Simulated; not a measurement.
# Br_P in BP (F-43m), charge −1, part 2 of 2

Wanted: the geometry of Br_P at charge −1 in BP (F-43m), and the states that it brings. We take a cell of 54 host atoms with 1 P taken out and 1 Br put in.

Plane-wave PAW DFT, r2SCAN; relaxation and single points of a defect supercell at fixed charge in a uniform background.

So far: The starting structure; Geometry, r2SCAN.

**3. Single point on the relaxed structure**

Level of this step: plane-wave PAW DFT, r2SCAN; single point of a charged defect supercell on the structure relaxed with r2SCAN; PAW set soft_1.

This run also reports how far each state near the gap is spread, and the spin density at the nuclei.

The input, qm1_M1.point/input.yaml:

```yaml
crystal:
  checkpoint: "../qm1_M1.relax.run"
  host: checkpoint
total_charge: -1
basis:
  ecutwfc: 500
  xc_grid: 2
hamiltonian:
  xc: r2scan
  pseudopotentials: { kind: paw, paw: { folder: soft_1 } }
kpoints:
  mp_grid: { grid: [2, 2, 2], shift: [0.5, 0.5, 0.5] }
magnetization:
  spin_polarized: true
  initial_magnetization: 1
  spin_locking: { lock_magnetization: hard }
scf:
  occupations: { method: fixed }
  max_iter: 100
output:
  forces: true
  eigenvalues: true
  charged_corrections:
    epsilon: 9.31
    static_epsilon: 9.42
    defect_position: [0.25, 0.583333, 0.583333]
  eigenstates: { localisation: true }
  populations: true
  efg: {}
checkpoint:
  read: "../qm1_M1.relax.run"
  write: "../qm1_M1.point.run"
  compress: false
  write_wavefunctions: false
  write_every: 100000
```

Launch:

```console
$ dft run input.yaml --threads 4 --pin off --max-ram 7536MiB --backend cpu --events-out ev --progress --plain --runs-dir out
```

Numbers of over 12 decimals in the logs are rounded to 6 here.

The program printed:

```text
[...]
crystal.checkpoint: the structure is that of <dir>, a `relax` run, at its step 9: its result, under r2scan at a charge of -1 e; 54 atoms read, 0 with a starting moment; crystal.structure_sha256 for this input is
[...]
Crystal: 54 atoms, lattice volume = 630.129 Å³
Basis set: ecut = 500 eV, 16049 PW (Γ), exchange–correlation on 144×144×144 points (8 copies of the dense FFT grid, shifted against one another)
Bands: 164, of which v1, the nominal top of the filled ones, is band 110 counted from 1 (109 counted from 0)
Symmetry: 1 space group operations
[...]
k-points: 4 of 8 (time reversal used)
[...]
Stability of the state it starts from, as read at its close in the collinear treatment: not read, because the mixer in use, unlike msr1, does not test its closes by its own steps (another_mixer); its run was given moments
Starting moments: Σ|m| = 1 μB on 54 of 54 sites; this step starts from the density that it was given
[...]
SCF iter   1: F=—  HF=-26767.537946 eV  |F-HF|=—  |Δ(HF+E_count)|=         —  Δρ=3.32e-7 (↑3.32e-7 ↓3.29e-7)  dr2=2.05e-9  dr2_τ=8.77e-12  dr2_m=1.08e-11  M=1.000 μB ∫|m|=1.140 μB  β_m=1.20  ethr=2.97e-12  ⟨swp⟩=3.4  Hψ=3091  notcnv=0
[...]
SCF iter   2: F=-26767.537946 eV  HF=-26767.537946 eV  |F-HF|=5.09e-10  |Δ(HF+E_count)|=  4.87e-10  Δρ=2.50e-7 (↑2.50e-7 ↓2.50e-7)  dr2=1.22e-9  dr2_τ=4.59e-12  dr2_m=1.95e-13  M=1.000 μB ∫|m|=1.140 μB  ethr=1.00e-12  ⟨swp⟩=1.6  Hψ=1350  notcnv=0
SCF 1 converged in 2 iterations: F = -26767.537946 eV  dr2 = 1.22e-9
[...]
this state was not tested for a lower state beside it, because the mixer in use, unlike msr1, does not test its closes by its own steps (another_mixer; see scf.mixing.algorithm and scf.lower_state_search)
SCF converged after 2 iterations
Magnetization: 1.0000 μB (110.0000 up, 109.0000 down)
Absolute magnetization: 1.1431 μB (∫|ρ↑−ρ↓|, with the PAW one-centre terms)
[...]
Per-site moments (μB) at R_I (Å): [(0.0019933, 0.808898), (0.00086907, 0.810487), (0.00270198, 0.808929), [... 51 left out ...]
Free energy (F): -26767.537946 eV
[...]
Internal energy: -26767.537946 eV  (E = F + TS)
E sigma→0 (E₀):  -26767.537946 eV
Fermi energy:    10.771730 (↑ 10.771730, ↓ 10.747157) eV
[...]
--- Forces (eV/Å), atoms counted from 1 ---
  atom   1  B      0.00027755     0.00021098     0.00061227
  atom   2  P     -0.00005758    -0.00032821    -0.00031172
  [... 3 atoms left out ...]
  atom   6  P     -0.00102945    -0.00103041     0.00042029
  [... 3 atoms left out ...]
  atom  10  Br     0.00171694     0.00002949    -0.00314381
  [... 1 atom left out ...]
  atom  12  P     -0.00157176    -0.00087064    -0.00161084
  [... 3 atoms left out ...]
  atom  16  P     -0.00115142    -0.00178118    -0.00062015
  atom  17  B     -0.00084498     0.00115516     0.00091535
  [... 4 atoms left out ...]
  atom  22  P     -0.00036780     0.00007419    -0.00134784
  [... 5 atoms left out ...]
  atom  28  P     -0.00309210    -0.00021686    -0.00039956
  atom  29  B      0.00037654    -0.00076741     0.00012033
  [... 3 atoms left out ...]
  atom  33  B     -0.00008654     0.00004974     0.00026446
  [... 1 atom left out ...]
  atom  35  B      0.00402470     0.00195052     0.00224236
  [... 19 atoms left out ...]
  max |Σ_I F_I| component: 3.85e-3 eV/Å
--- PAW observables at the nuclei: V_zz in 10²¹ V/m², potentials from the cell's mean, atoms counted from 1 ---
  [... 10 lines on atoms farther from the defect left out ...]
  atom   6  P  V_zz =    -0.409594   η = 0.7276   by run symmetry: allowed
            electrostatic potential = -1495.297849 V   contact ρ = 16083.799669 e/Å³   contact ρ_s (e/Å³): all electrons -0.016559, valence -0.015300
  [... 6 lines on atoms farther from the defect left out ...]
  atom  10  Br V_zz =   -30.859987   η = 0.0019   by run symmetry: allowed
[...]
atom  12  P  V_zz =    -1.342008   η = 0.3706   by run symmetry: allowed
[...]
atom  16  P  V_zz =    -1.342297   η = 0.3711   by run symmetry: allowed
[...]
atom  17  B  V_zz =    +1.880085   η = 0.0148   by run symmetry: allowed
[...]
atom  22  P  V_zz =    -0.409935   η = 0.7304   by run symmetry: allowed
[...]
atom  28  P  V_zz =    -1.343590   η = 0.3713   by run symmetry: allowed
[...]
atom  29  B  V_zz =    +1.880004   η = 0.0149   by run symmetry: allowed
[...]
atom  33  B  V_zz =    +1.880045   η = 0.0147   by run symmetry: allowed
[...]
atom  35  B  V_zz =    +0.687696   η = 0.0007   by run symmetry: allowed
[...]
--- Charged-cell corrections in eV (Makov–Payne, q = -1.000 e, ε = 9.310 of the electrons, 9.420 with the ions) ---
[...]
E_corr1          = +0.260537  (monopole, q²α_M/2εL)
  F Makov-Payne    = n/a  (the rows are of the electrons' constant alone; dft place-levels tells what screens the charge)
[...]
--- Band table (eV; the first three rows and the last of 8) ---
[...]
[... further k-points left out ...]
--- Löwdin populations: 54 sites ---
  site symbol       q [e]    m [muB]
     0      B      3.6527     0.0048
     1      P      4.3174     0.0028
  [... 3 atoms left out ...]
     5      P      4.2879     0.0014
  [... 3 atoms left out ...]
     9     Br      6.4680     0.0733
  [... 1 atom left out ...]
    11      P      4.2811    -0.0230
  [... 3 atoms left out ...]
    15      P      4.2811    -0.0230
    16      B      3.6063     0.0104
  [... 4 atoms left out ...]
    21      P      4.2878     0.0014
  [... 5 atoms left out ...]
    27      P      4.2811    -0.0230
    28      B      3.6062     0.0104
  [... 3 atoms left out ...]
    32      B      3.6062     0.0104
  [... 1 atom left out ...]
    34      B      3.6899     0.5756
  [... 19 atoms left out ...]
  spilling = 0.009553 (of n_electrons = 219.000000)
```

It took 54 s on 4 threads of Arm Neoverse V1, shared host; peak memory 3 GiB.

From eigenstates.tsv, first k-point; energies on the run's zero. The participation number counts the atoms that a state is spread over, of 54; bands count from 0.

| spin | band | energy (eV) | occupation | participation | largest share on | share |
| --- | --- | --- | --- | --- | --- | --- |
| down | 103 | 8.021 | 1.00 | 51.9 | P36 | 0.03 |
| down | 104 | 8.021 | 1.00 | 51.9 | P36 | 0.03 |
| down | 105 | 8.203 | 1.00 | 52.5 | B9 | 0.03 |
| down | 106 | 8.935 | 1.00 | 51.6 | B9 | 0.03 |
| down | 107 | 8.935 | 1.00 | 51.6 | B51 | 0.03 |
| down | 108 | 10.324 | 1.00 | 16.8 | B17 | 0.12 |
| down | 109 | 11.037 | 0.00 | 51.3 | B17 | 0.04 |
| down | 110 | 11.038 | 0.00 | 51.3 | B33 | 0.04 |
| down | 111 | 11.111 | 0.00 | 37.8 | B35 | 0.10 |
| down | 112 | 11.370 | 0.00 | 48.3 | B17 | 0.04 |
| down | 113 | 11.370 | 0.00 | 48.3 | B33 | 0.04 |
| up | 104 | 8.001 | 1.00 | 52.0 | P36 | 0.03 |
| up | 105 | 8.170 | 1.00 | 51.9 | B9 | 0.03 |
| up | 106 | 8.917 | 1.00 | 51.6 | B9 | 0.03 |
| up | 107 | 8.917 | 1.00 | 51.6 | B13 | 0.03 |
| up | 108 | 10.187 | 1.00 | 17.4 | B35 | 0.14 |
| up | 109 | 10.554 | 1.00 | 15.3 | B35 | 0.20 |
| up | 110 | 11.022 | 0.00 | 50.9 | B17 | 0.04 |
| up | 111 | 11.022 | 0.00 | 50.9 | B33 | 0.04 |
| up | 112 | 11.355 | 0.00 | 48.2 | B17 | 0.04 |
| up | 113 | 11.356 | 0.00 | 48.2 | B33 | 0.04 |
| up | 114 | 11.375 | 0.00 | 46.9 | B35 | 0.04 |

Under r2SCAN at the first k-point of a 2×2×2 shifted mesh, the highest filled state is spin up, spread over 15 of 54 atoms, and the lowest empty one, 0.47 eV above it, is spin up, spread over 51 of 54 atoms.

Löwdin populations of the atoms near the centre, and their excess over far atoms of the same element, which can also hold differences between inequivalent host sites (the log counts sites from 0):

| atom | distance from the centre (Å) | electrons | excess |
| --- | --- | --- | --- |
| Br10 | 0.20 | 6.468 | - |
| B29 | 2.23 | 3.606 | -0.047 |
| B17 | 2.23 | 3.606 | -0.047 |
| B33 | 2.24 | 3.606 | -0.047 |
| B35 | 2.31 | 3.690 | 0.037 |
| P12 | 3.22 | 4.281 | -0.035 |
| P28 | 3.22 | 4.281 | -0.035 |
| P6 | 3.22 | 4.288 | -0.029 |

The largest moments in the atoms' spheres: B35 0.23, Br10 0.05, B31 0.01, B23 0.01, B53 0.01, P8 0.01 μB.

Isotropic hyperfine couplings from the contact spin densities (Fermi contact term with core polarisation, no dipolar part), the largest:

| atom | isotope | distance from the centre (Å) | contact spin density (e/Å³) | A (MHz) |
| --- | --- | --- | --- | --- |
| Br10 | 79Br | 0.20 | 3.88 | 646.3 |
| B35 | 11B | 2.31 | 0.537 | 114.2 |
| P8 | 31P | 3.24 | 0.158 | 42.3 |
| P4 | 31P | 3.24 | 0.157 | 42.2 |
| P46 | 31P | 3.24 | 0.157 | 42.2 |
| P16 | 31P | 3.22 | -0.152 | -40.9 |
| P12 | 31P | 3.22 | -0.152 | -40.9 |
| P28 | 31P | 3.22 | -0.152 | -40.9 |
| B31 | 11B | 4.94 | 0.127 | 26.9 |
| B23 | 11B | 4.94 | 0.127 | 26.9 |

From the caveats of place-levels on the r2SCAN run of this state at a 2×2×2 shifted mesh, each cut to its opening words:

- charge −1 (1 μB): it parts from the run at its places by a charge that spreads by about 1.4 Å along one vector (1.4 Å or more is wide), by the spins about the atoms, where the [...]
- charge −1 (1 μB): a band-filling correction moves a carrier to the host's band edge, which changes its energy by -0.151 eV
- charge −1 (1 μB): its alignment with the host at atomic sites is doubtful: the mean over the far sites moves by +0.0502 eV from their farther parts to their nearer, more than [...]
- charge −1 (1 μB): flagged: stability check not made

**4. What came out**

* charge: −1
* total moment: 1.00 μB, locked in the input
* energy gained in the first finished relaxation of this state as set up: 3.60 eV, from the randomly displaced start
* largest displacement from the ideal sites: 0.35 Å
* neighbours of Br10: B 2.17, B 2.17, B 2.17, B 2.52, P 3.07, P 3.07, P 3.07 Å
* move of Br10 off its site: 0.20 Å
* highest filled state at the first k-point: spin up, spread over 15 of 54 atoms
* lowest empty state at the first k-point: 0.47 eV above it, spin up, spread over 51 of 54 atoms

At charge −1 the cell relaxes by 3.60 eV from its start (a figure that depends in part on that start) in its first finished relaxation; after the last one (r2SCAN) atoms stand up to 0.35 Å from the ideal sites; at the first k-point the highest filled state is spread over 15 of 54 atoms and the lowest empty one lies 0.47 eV above it. place-levels (r2SCAN) holds charge −1 at 1 μB, and puts (0/−1) at 1.58 eV (with band filling) above the valence top, with a gap of 1.41 eV. The energy fell by 3.599 eV from the randomly displaced start; against the sites as typed, B35 ends farthest off, by 0.35 Å, once the mean shift is taken out. Against a neutral run at the same places, place-levels reads the difference in charge as wide (1.40 Å where it is widest against the cell, wide from 1.36 Å); the carrier so read can be that of either run. Under r2SCAN at a 2×2×2 shifted mesh, the place-levels run that reads this state adds a band-filling term of -0.15 eV, which it does where it finds carriers beyond a band edge of the host. Keep in mind: r2SCAN makes the gap too small and tends to spread out bound carriers.

[Logs are printed without paths, hosts, clocks, repeated set-up lines and the standing remarks that a program may print on its own settings, such as how far it seeks lower states.]

[Hosts, paths, dates, database ids (printed as entryN), source tags and the programs' standing remarks are cut or masked in the printed files.]

[A defect's name tells the site on which it was built; relaxed atoms can leave that site.]

[For some hosts the program warned that the k-mesh of the response run may be too coarse for force constants and the static dielectric constant; such warnings are not shown here.]
